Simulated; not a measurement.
```
! title: LaMg (Pm-3m): phonons and vibrational spectra
! method: DFT PBEsol, scalar-relativistic, plane waves, PAW; PAW set soft_1
! program: unnamed code
! settings of one run: cutoff 420 eV, 12×12×12 k-mesh, 4×4×4 q-mesh, Methfessel-Paxton occupations, smearing width 0.2 eV, PAW set soft 1
! cost: 4 runs, 8.2 min in all on 4 threads of Intel Xeon Platinum 8488C (Sapphire Rapids), shared host (the runs of this entry)
! notes: The program’s warnings: eigensolver not converged. With no gap, or one that is small against the smearing, the frequencies hang on the k mesh and the smearing, most of all near Kohn anomalies. The phonon runs are without spin polarisation, although the cell has an odd electron count. Spin-orbit coupling is left out, which can matter for the heavy elements here. The PAW files were made for PBE and serve the other functionals too. A phonon run warned that its eigensolver left some bands unconverged in a pass. These are harmonic frequencies at zero temperature: anharmonic shifts, linewidths and thermal expansion are left out.
! space group after relaxation (within 0.01 Å): Pm-3m
! volume per atom: 29.9 Å³
! electronic character: no gap on this mesh
! highest optical mode at the zone centre (no LO-TO term): 204 cm⁻¹
! lowest optical zone-centre mode: 204 cm⁻¹
! lowest mode on the q mesh (acoustic modes at Γ apart): 31.8 cm⁻¹
! highest frequency on the path or at a solved wavevector: 204 cm⁻¹
! zero-point energy per atom: 24.1 meV
! heat capacity at 300 K: 24.0 J/(mol atoms K)
! vibrational entropy at 300 K: 40.9 J/(mol atoms K)
! Debye temperature (second moment): 267 K
! imaginary modes on the 4×4×4 q mesh: none
CELL_PARAMETERS angstrom
3.90834 0.00000 0.00000
0.00000 3.90834 0.00000
0.00000 0.00000 3.90834
ATOMIC_POSITIONS crystal
La 0.50000 0.50000 0.50000
Mg 0.00000 0.00000 0.00000
```

[Logs are printed without paths, hosts, clocks, repeated set-up lines and the standing remarks that a program may print on its own settings, such as how far it seeks lower states.]

[Hosts, paths, dates, database ids (printed as entryN), source tags and the programs' standing remarks are cut or masked in the printed files.]
